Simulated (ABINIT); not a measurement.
# Quasiparticle gap of Diamond (Fd-3m, 2 atoms a cell) in ABINIT, part 2 of 3

How does a plane-wave GW calculation on Diamond (Fd-3m, 2 atoms a cell) run from the first input to the gap?

ABINIT 10.8.3; PBE and many-body steps on it, plane waves. Known limits of the many-body steps: not at the basis limit; coarse k mesh.

So far. Step 2 (Ground state): The gap is indirect, with the least direct gap 1.40 eV higher.

### 3. Bands along the symmetry lines

Level of this step: DFT, PBE, plane waves, norm-conserving pseudopotentials (ABINIT).

Levels along a band path, at the cheap level, show where the edges lie and whether the meshes to come will hold them.

Input file run.abi:

```
acell 3*1.0 Angstrom
rprim 
  -0.000000000000 1.783370000000 1.783370000000
  1.783370000000 -0.000000000000 1.783370000000
  1.783370000000 1.783370000000 0.000000000000
ntypat 1
znucl 6
natom 2
typat 1 1
xred 
  0.000000000000 0.000000000000 -0.000000000000
  0.250000000000 0.250000000000 0.250000000000
pp_dirpath "pseudos"
pseudos "C.upf"
ecut 37
iscf -2
irdden 1
kptopt 0
nkpt 50
kpt 
  0.00000000 0.00000000 0.00000000
  0.06250000 0.00000000 0.06250000
  0.12500000 0.00000000 0.12500000
  0.18750000 0.00000000 0.18750000
  0.25000000 0.00000000 0.25000000
  0.31250000 0.00000000 0.31250000
  0.37500000 0.00000000 0.37500000
  0.43750000 0.00000000 0.43750000
  0.50000000 0.00000000 0.50000000
  0.51562500 0.03125000 0.51562500
  0.53125000 0.06250000 0.53125000
  0.54687500 0.09375000 0.54687500
  0.56250000 0.12500000 0.56250000
  0.57812500 0.15625000 0.57812500
  0.59375000 0.18750000 0.59375000
  0.60937500 0.21875000 0.60937500
  0.62500000 0.25000000 0.62500000
  0.37500000 0.37500000 0.75000000
  0.32812500 0.32812500 0.65625000
  0.28125000 0.28125000 0.56250000
  0.23437500 0.23437500 0.46875000
  0.18750000 0.18750000 0.37500000
  0.14062500 0.14062500 0.28125000
  0.09375000 0.09375000 0.18750000
  0.04687500 0.04687500 0.09375000
  0.00000000 0.00000000 0.00000000
  0.06250000 0.06250000 0.06250000
  0.12500000 0.12500000 0.12500000
  0.18750000 0.18750000 0.18750000
  0.25000000 0.25000000 0.25000000
  0.31250000 0.31250000 0.31250000
  0.37500000 0.37500000 0.37500000
  0.43750000 0.43750000 0.43750000
  0.50000000 0.50000000 0.50000000
  0.50000000 0.46875000 0.53125000
  0.50000000 0.43750000 0.56250000
  0.50000000 0.40625000 0.59375000
  0.50000000 0.37500000 0.62500000
  0.50000000 0.34375000 0.65625000
  0.50000000 0.31250000 0.68750000
  0.50000000 0.28125000 0.71875000
  0.50000000 0.25000000 0.75000000
  0.50000000 0.21875000 0.71875000
  0.50000000 0.18750000 0.68750000
  0.50000000 0.15625000 0.65625000
  0.50000000 0.12500000 0.62500000
  0.50000000 0.09375000 0.59375000
  0.50000000 0.06250000 0.56250000
  0.50000000 0.03125000 0.53125000
  0.50000000 0.00000000 0.50000000
istwfk *1
nband 11
nbdbuf 2
tolwfr 1e-08
nstep 40
prtwf 0
prtvol 0
indata_prefix "in"
outdata_prefix "out"
tmpdata_prefix "tmp"
```

Command:

```console
$ OMP_NUM_THREADS=1 mpirun -n 8 abinit run.abi > log
```

Numbers of over 12 decimals in the logs are rounded to 6 here.

The log of the run:

```text
.Version 10.8.3 of ABINIT. v10.8.2 released Aug 2026.

 Symmetries : space group Fd -3 m (#227); Bravais cF (face-center cubic)
[... echo of the input left out ...]
== DATASET  1 ==================================================================
-   mpi_nproc: 8, omp_nthreads: 1 (-1 if OMP is not activated)

--- !DatasetInfo
iteration_state: {dtset: 1, }
dimensions: {natom: 2, nkpt: 50, mband: 11, nsppol: 1, nspinor: 1, nspden: 1, mpw: 869, }
cutoff_energies: {ecut:  37.0, pawecutdg:  -1.0, }
electrons: {nelect:   8.00000000E+00, charge:   0.00000000E+00, occopt:   1.00000000E+00, tsmear:   1.00000000E-02, }

 Real(R)+Recip(G) space primitive vectors, cartesian coordinates (Bohr,Bohr^-1):
 R(1)=  0.0000000  3.3700809  3.3700809  G(1)= -0.1483644  0.1483644  0.1483644
 R(2)=  3.3700809  0.0000000  3.3700809  G(2)=  0.1483644 -0.1483644  0.1483644
 R(3)=  3.3700809  3.3700809  0.0000000  G(3)=  0.1483644  0.1483644 -0.1483644
 Unit cell volume ucvol=  7.6551017E+01 bohr^3
 Angles (23,13,12)=  6.00000000E+01  6.00000000E+01  6.00000000E+01 degrees

 getcut: wavevector=  0.0000  0.0000  0.0000  ngfft=  30  30  30
         ecut(hartree)=     37.000   => boxcut(ratio)=   2.30135

 getcut : COMMENT -
  Note that boxcut > 2.2 ; recall that boxcut=Gcut(box)/Gcut(sphere) = 2
  is sufficient for exact treatment of convolution.
  Such a large boxcut is a waste : you could raise ecut
  e.g. ecut=   48.989798 Hartrees makes boxcut=2

--- Pseudopotential description ------------------------------------------------
- C Generated using ONCVPSP code by D. R. Hamann
-  6.00000   4.00000  171031                  znucl, zion, pspdat
12 -101130 1 -1 1248                          pspcod,pspxc,lmax,lloc,mmax
     nproj     2     2
  pspatm : epsatm=    4.31346680
         --- l  ekb(1:nproj) -->
             0    6.481548    0.385504
             1   -4.199961   -0.877517
 pspatm: atomic psp has been read  and splines computed

--------------------------------------------------------------------------------

================================================================================
 prteigrs : about to open file out_EIG
 Non-SCF case, kpt    1 (  0.00000  0.00000  0.00000), residuals and eigenvalues=
  1.15E-09  2.46E-09  4.10E-09  2.15E-09  4.34E-09  5.45E-09  5.76E-09  7.98E-09
  1.34E-09  3.49E-05  6.89E-05
 -4.1145E-01  3.7825E-01  3.7825E-01  3.7825E-01  5.8499E-01  5.8499E-01
  5.8499E-01  8.6809E-01  1.0874E+00  1.3653E+00  1.3654E+00
 Non-SCF case, kpt    2 (  0.06250  0.00000  0.06250), residuals and eigenvalues=
  7.88E-10  1.10E-09  7.57E-09  2.53E-09  1.51E-09  8.03E-09  2.52E-09  3.02E-09
[...]
-4.0615E-01  3.5790E-01  3.5790E-01  3.6537E-01  5.8087E-01  6.0988E-01
  6.0988E-01  8.7151E-01  1.0967E+00  1.2471E+00  1.3838E+00
 Non-SCF case, kpt    3 (  0.12500  0.00000  0.12500), residuals and eigenvalues=
  7.80E-09  1.48E-09  6.89E-09  3.60E-09  1.79E-09  4.36E-09  6.20E-09  7.96E-09
[...]
-3.9029E-01  3.1478E-01  3.1478E-01  3.2957E-01  5.7006E-01  6.6644E-01
  6.6644E-01  8.6803E-01  1.1220E+00  1.1457E+00  1.3923E+00
[...]
Non-SCF case, kpt   49 (  0.50000  0.03125  0.53125), residuals and eigenvalues=
[...]
-9.0410E-02 -9.0410E-02  1.4321E-01  1.4321E-01  5.6108E-01  5.6108E-01
  9.9380E-01  9.9380E-01  1.2288E+00  1.2288E+00  1.5680E+00
 Non-SCF case, kpt   50 (  0.50000  0.00000  0.50000), residuals and eigenvalues=
[...]
-9.1260E-02 -9.1260E-02  1.4617E-01  1.4617E-01  5.5561E-01  5.5561E-01
  9.9637E-01  9.9637E-01  1.2321E+00  1.2321E+00  1.5741E+00

--- !ResultsGS
iteration_state: {dtset: 1, }
comment   : Summary of ground state results
lattice_vectors:
- [ -0.0000000,   3.3700809,   3.3700809, ]
- [  3.3700809,  -0.0000000,   3.3700809, ]
- [  3.3700809,   3.3700809,   0.0000000, ]
lattice_lengths: [   4.76601,    4.76601,    4.76601, ]
lattice_angles: [ 60.000,  60.000,  60.000, ] # degrees, (23, 13, 12)
lattice_volume:   7.6551017E+01
convergence: {deltae:  0.000E+00, res2:  0.000E+00, residm:  9.813E-09, diffor:  0.000E+00, }
etotal    :  -1.20374080E+01
entropy   :   0.00000000E+00
fermie    :   3.78251972E-01
cartesian_stress_tensor: null
pressure_GPa: null
xred      :
- [  0.0000E+00,   0.0000E+00,   0.0000E+00,  C]
- [  2.5000E-01,   2.5000E-01,   2.5000E-01,  C]
cartesian_forces: null
force_length_stats: {min: null, max: null, mean: null, }

 Integrated electronic density in atomic spheres:
 ------------------------------------------------
 Atom  Sphere_radius  Integrated_density
[...]
================================================================================

 ----iterations are completed or convergence reached----

 Mean square residual over all n,k,spin=   37.436E-10; max=  98.133E-10
 reduced coordinates (array xred) for    2 atoms
[...]
cartesian coordinates (angstrom) at end:
    1      0.000000     0.000000     0.000000
    2      0.891685     0.891685     0.891685
 length scales=  1.889726125908  1.889726125908  1.889726125908 bohr
              =  1.000000000000  1.000000000000  1.000000000000 angstroms
 prteigrs : about to open file out_EIG
 Eigenvalues (hartree) for nkpt=  50  k points:
 kpt#   1, nband= 11, wtk=  1.00000, kpt=  0.0000  0.0000  0.0000 (reduced coord)
[...]
kpt#   2, nband= 11, wtk=  1.00000, kpt=  0.0625  0.0000  0.0625 (reduced coord)
[...]
kpt#   3, nband= 11, wtk=  1.00000, kpt=  0.1250  0.0000  0.1250 (reduced coord)
[...]
kpt#  49, nband= 11, wtk=  1.00000, kpt=  0.5000  0.0313  0.5313 (reduced coord)
  -0.09041   -0.09041    0.14321    0.14321    0.56108    0.56108    0.99380    0.99380
   1.22880    1.22880    1.56797
 kpt#  50, nband= 11, wtk=  1.00000, kpt=  0.5000  0.0000  0.5000 (reduced coord)
  -0.09126   -0.09126    0.14617    0.14617    0.55561    0.55561    0.99637    0.99637
   1.23206    1.23206    1.57409

== END DATASET(S) ==============================================================
================================================================================

 -outvars: echo values of variables after computation  --------
            nband          11
             nkpt          50
          spgroup         227
 [... the other variables as echoed above ...]

 Calculation completed.
```

Wall time 2.1 s (8 MPI ranks of Arm Neoverse V2, shared host); peak memory 0.06 GiB; 16 s of CPU time.

This step gave:

| Quantity | Value |
| --- | --- |
| gap | 4.190 eV |
| k of the valence top | 0, 0, 0 |
| k of the conduction bottom | 0.375, 0, 0.375 |
| least direct gap | 5.626 eV |

The gap is 4.190 eV, −0.039 eV from the run before at this level.

The electronic bands at the labelled points (eV, zero at the top of the highest filled band; v1 is the highest filled band, c1 the lowest empty one):

| point | v4 | v3 | v2 | v1 | c1 | c2 | c3 | c4 |
| --- | --- | --- | --- | --- | --- | --- | --- | --- |
| Γ | -21.49 | 0.00 | 0.00 | 0.00 | 5.63 | 5.63 | 5.63 | 13.33 |
| halfway | -19.21 | -4.52 | -4.13 | -4.13 | 4.49 | 10.31 | 11.62 | 11.62 |
| X | -12.78 | -12.78 | -6.32 | -6.32 | 4.83 | 4.83 | 16.82 | 16.82 |
| halfway | -12.69 | -12.52 | -7.58 | -6.07 | 5.06 | 6.73 | 16.13 | 16.47 |
| U | -12.99 | -11.74 | -9.33 | -5.38 | 5.74 | 10.80 | 14.40 | 15.64 |
| jump to K | -12.99 | -11.74 | -9.33 | -5.38 | 5.74 | 10.80 | 14.40 | 15.64 |
| halfway | -18.93 | -6.52 | -5.57 | -1.75 | 8.19 | 8.69 | 10.10 | 13.68 |
| Γ | -21.49 | 0.00 | 0.00 | 0.00 | 5.63 | 5.63 | 5.63 | 13.33 |
| halfway | -19.77 | -6.60 | -1.75 | -1.75 | 7.83 | 7.83 | 8.19 | 14.64 |
| L | -15.71 | -13.39 | -2.81 | -2.81 | 8.52 | 8.52 | 8.90 | 15.71 |
| halfway | -14.70 | -12.38 | -6.32 | -4.70 | 8.36 | 9.50 | 13.08 | 14.89 |
| W | -11.99 | -11.99 | -8.33 | -8.33 | 10.68 | 10.68 | 12.35 | 12.35 |
| halfway | -12.44 | -12.44 | -7.33 | -7.33 | 6.94 | 6.94 | 15.58 | 15.58 |
| X | -12.78 | -12.78 | -6.32 | -6.32 | 4.83 | 4.83 | 16.82 | 16.82 |

The electronic bands as a text plot (rows in eV, shown from -8.0 to 10.2 only):

```
    9.8 |    +           +    +++                     ++ + +
    9.1 |                       +              +++++++ ++   +
    8.3 |       ++            +++++         +++++++++++
    7.5 |  ++           +   ++     ++      ++
    6.8 |         +    +   +     ++      ++                  +
    6.0 | +               +        +++  +                     +
    5.3 |++++      ++ ++++            ++                       ++
    4.5 |    ++++++++++
    3.7 |
    3.0 |
    2.2 |
    1.5 |
    0.7 |
    0.0 |**                        ******
   -0.8 | *                      **  *  ***
   -1.6 |  **                   *          **
   -2.3 |                     **   **    **  ***
   -3.1 |    *                                  *****
   -3.8 |     **            **   **                 **
   -4.6 |     **           *     **        *          *
   -5.3 |       **       **     *                    * *
   -6.1 |         *******                             *         *
   -6.9 |       **    *       ***           *           *     **
   -7.6 |              *                               * *   *
         Γ           X  U|K            Γ         L        W     X
```

### 4. Empty states on the mesh, 6×6×6 mesh, 64 bands

The sums over transitions need many empty states on a uniform mesh; this step solves for them.

Input file run.abi:

```
acell 3*1.0 Angstrom
rprim 
  -0.000000000000 1.783370000000 1.783370000000
  1.783370000000 -0.000000000000 1.783370000000
  1.783370000000 1.783370000000 0.000000000000
ntypat 1
znucl 6
natom 2
typat 1 1
xred 
  0.000000000000 0.000000000000 -0.000000000000
  0.250000000000 0.250000000000 0.250000000000
pp_dirpath "pseudos"
pseudos "C.upf"
ecut 37
ngkpt 6 6 6
nshiftk 1
shiftk 0 0 0
kptopt 1
chksymbreak 0
irdden 1
istwfk *1
nband 64
prtvol 0
optdriver 6
gwr_task "HDIAGO"
paral_kgb 0
occopt 1
indata_prefix "in"
outdata_prefix "out"
tmpdata_prefix "tmp"
```

The log of the run:

```text
[banner, memory and clock lines left out]
.Version 10.8.3 of ABINIT. v10.8.2 released Aug 2026.

 Symmetries : space group Fd -3 m (#227); Bravais cF (face-center cubic)
[... echo of the input left out ...]
== DATASET  1 ==================================================================
-   mpi_nproc: 8, omp_nthreads: 1 (-1 if OMP is not activated)

--- !DatasetInfo
iteration_state: {dtset: 1, }
dimensions: {natom: 2, nkpt: 16, mband: 64, nsppol: 1, nspinor: 1, nspden: 1, mpw: 869, }
cutoff_energies: {ecut:  37.0, pawecutdg:  -1.0, }
electrons: {nelect:   8.00000000E+00, charge:   0.00000000E+00, occopt:   1.00000000E+00, tsmear:   1.00000000E-02, }

.Using double precision arithmetic; gwpc =  8

- Reading GS density from: in_DEN

--- Pseudopotential description ------------------------------------------------
- C Generated using ONCVPSP code by D. R. Hamann
-  6.00000   4.00000  171031                  znucl, zion, pspdat
12 -101130 1 -1 1248                          pspcod,pspxc,lmax,lloc,mmax
     nproj     2     2
  pspatm : epsatm=    4.31346680
         --- l  ekb(1:nproj) -->
             0    6.481548    0.385504
             1   -4.199961   -0.877517
 pspatm: atomic psp has been read  and splines computed

   6.90154688E+01                                ecore*ucvol(ha*bohr**3)

 Total charge density [el/Bohr^3]
)     Maximum=    2.9642E-01  at reduced coord.    0.2000    0.2000    0.4333
)     Minimum=    1.3223E-02  at reduced coord.    0.5000    0.5000    0.5000
   Integrated=    8.0000E+00

 === KS gaps after direct diagonalization ===
 Indirect band gap semiconductor
 Fundamental gap:     4.207 (eV)
   VBM:    10.293 (eV) at k: [ 0.0000E+00,  0.0000E+00,  0.0000E+00]
   CBM:    14.500 (eV) at k: [ 3.3333E-01,  3.3333E-01,  0.0000E+00]
 Direct gap:         5.626 (eV) at k: [ 0.0000E+00,  0.0000E+00,  0.0000E+00]

== END DATASET(S) ==============================================================

 -outvars: echo values of variables after computation  --------
           etotal      0.0000000000E+00
            nband          64
             nkpt          16
          spgroup         227
 [... the other variables as echoed above ...]

 Calculation completed.
```

Elapsed: 2.6 s, on 8 MPI ranks; peak memory 0.11 GiB; 20 s of CPU time.

Numbers from this step:

```yaml
gap: 4.207 eV
k_of_the_valence_top: 0, 0, 0
k_of_the_conduction_bottom: 0.3333, 0.3333, 0
least_direct_gap: 5.626 eV
k_points_computed: 16
lowest_point_of_the_top_converged_band_above_the_valence_top: 121.9261 eV
```

On this mesh the gap is 4.207 eV.

### 5. Screening, 6×6×6 mesh, 56 bands, screening to 217.7 eV

The RPA dielectric matrix is built and inverted for each q.

This step: RPA screening on PBE, plane waves, norm-conserving pseudopotentials.

run.abi: that of step 4 with these lines changed.

```diff
@@ -20,10 +20,11 @@
 chksymbreak 0
-irdden 1
 istwfk *1
-nband 64
-prtvol 0
-optdriver 6
-gwr_task "HDIAGO"
-paral_kgb 0
 occopt 1
+irdwfk 1
+optdriver 3
+nband 56
+ecuteps 8
+inclvkb 2
+awtr 1
+symchi 1
 indata_prefix "in"
```

The log of the run:

```text
.Version 10.8.3 of ABINIT. v10.8.2 released Aug 2026.

 Symmetries : space group Fd -3 m (#227); Bravais cF (face-center cubic)
[... echo of the input left out ...]
== DATASET  1 ==================================================================
-   mpi_nproc: 8, omp_nthreads: 1 (-1 if OMP is not activated)

--- !DatasetInfo
iteration_state: {dtset: 1, }
dimensions: {natom: 2, nkpt: 16, mband: 56, nsppol: 1, nspinor: 1, nspden: 1, mpw: 869, }
cutoff_energies: {ecut:  37.0, pawecutdg:  -1.0, }
electrons: {nelect:   8.00000000E+00, charge:   0.00000000E+00, occopt:   1.00000000E+00, tsmear:   1.00000000E-02, }

 SCREENING: Calculation of the susceptibility and dielectric matrices

 Based on a program developped by R.W. Godby, V. Olevano, G. Onida, and L. Reining.
 Incorporated in ABINIT by V. Olevano, G.-M. Rignanese, and M. Torrent.
.Using double precision arithmetic ; gwpc =  8

[... cell and pseudopotentials left out ...]
--------------------------------------------------------------------------------

 ==== K-mesh for the wavefunctions ====
 Number of points in the irreducible wedge :    16
[... list of points left out ...]
 Together with 48 symmetry operations and time-reversal symmetry
 yields   216 points in the full Brillouin Zone.

 ==== Q-mesh for the screening function ====
 Number of points in the irreducible wedge :    16
[... list of points left out ...]
 Together with 48 symmetry operations and time-reversal symmetry
 yields   216 points in the full Brillouin Zone.

 setmesh: FFT mesh size selected  =    20x   20x   20
          total number of points  =         8000

 vcoul_init : cutoff-mode = AUXILIARY_FUNCTION
 q-points for optical limit:   1
     1)      0.000010    0.000020    0.000030

- screening: taking advantage of time-reversal symmetry
- Maximum band index for partially occupied states nbvw = 4
- Remaining bands to be divided among processors   nbcw = 52
- Number of bands treated by each node ~6

 Number of electrons calculated from density =    8.0000; Expected =    8.0000
 average of density, n =  0.104505
 r_s =    1.3170
 omega_plasma =   31.1835 [eV]

 calculating chi0 at frequencies [eV] :
  1    0.000000E+00    0.000000E+00
  2    0.000000E+00    3.118352E+01

--------------------------------------------------------------------------------
  q-point number  1        q = ( 0.000000, 0.000000, 0.000000) [r.l.u.]
--------------------------------------------------------------------------------
[... chi0 elements left out ...]
 For q-point:  0.000010 0.000020 0.000030
  dielectric constant =   5.7551
  dielectric constant without local fields =   6.1858

  Average fulfillment of the sum rule on Im[epsilon] for q-point    1 :     86.46  [%]
[... wings left out ...]
  q-point number  2        q = ( 0.166667, 0.000000, 0.000000) [r.l.u.]
--------------------------------------------------------------------------------
[... chi0 elements left out ...]
  Average fulfillment of the sum rule on Im[epsilon] for q-point    2 :     96.61  [%]

 [... 14 further q-points ...]
```

Wall time 4.1 s (8 MPI ranks); peak memory 0.71 GiB.

This step gave:

```
ε∞ with local fields, on this mesh, along the program's q direction : 5.755
the same without local fields                                       : 6.186
plasma frequency                                                    : 31.18 eV
plane waves in the screening matrix                                 : 65
```

Local fields lower ε∞ by 7 %. On a Γ-centred mesh this coarse the value itself is usually too large, while a short band sum pulls it down.

[end of part 2 of 3]

[Paths, hosts, dates, memory and timing lines, banners, echoed tables and standing remarks are left out of the program output.]

[Logs are printed without paths, hosts, clocks, repeated set-up lines and the standing remarks that a program may print on its own settings, such as how far it seeks lower states.]

[Runs of the session that timed out or met a known fault of the program may be left out.]

[Hosts, paths, dates, database ids (printed as entryN), source tags and the programs' standing remarks are cut or masked in the printed files.]

[G0W0 gaps are taken among the corrected bands and points alone; a level outside them can change the order at an edge.]

[Where the unnamed code stands beside ABINIT at settings called matched, ABINIT's density can come from a denser mesh and the files from another edition; pairs whose starting gaps differed by over 0.03 eV were left out, so agreement reads better than it is.]
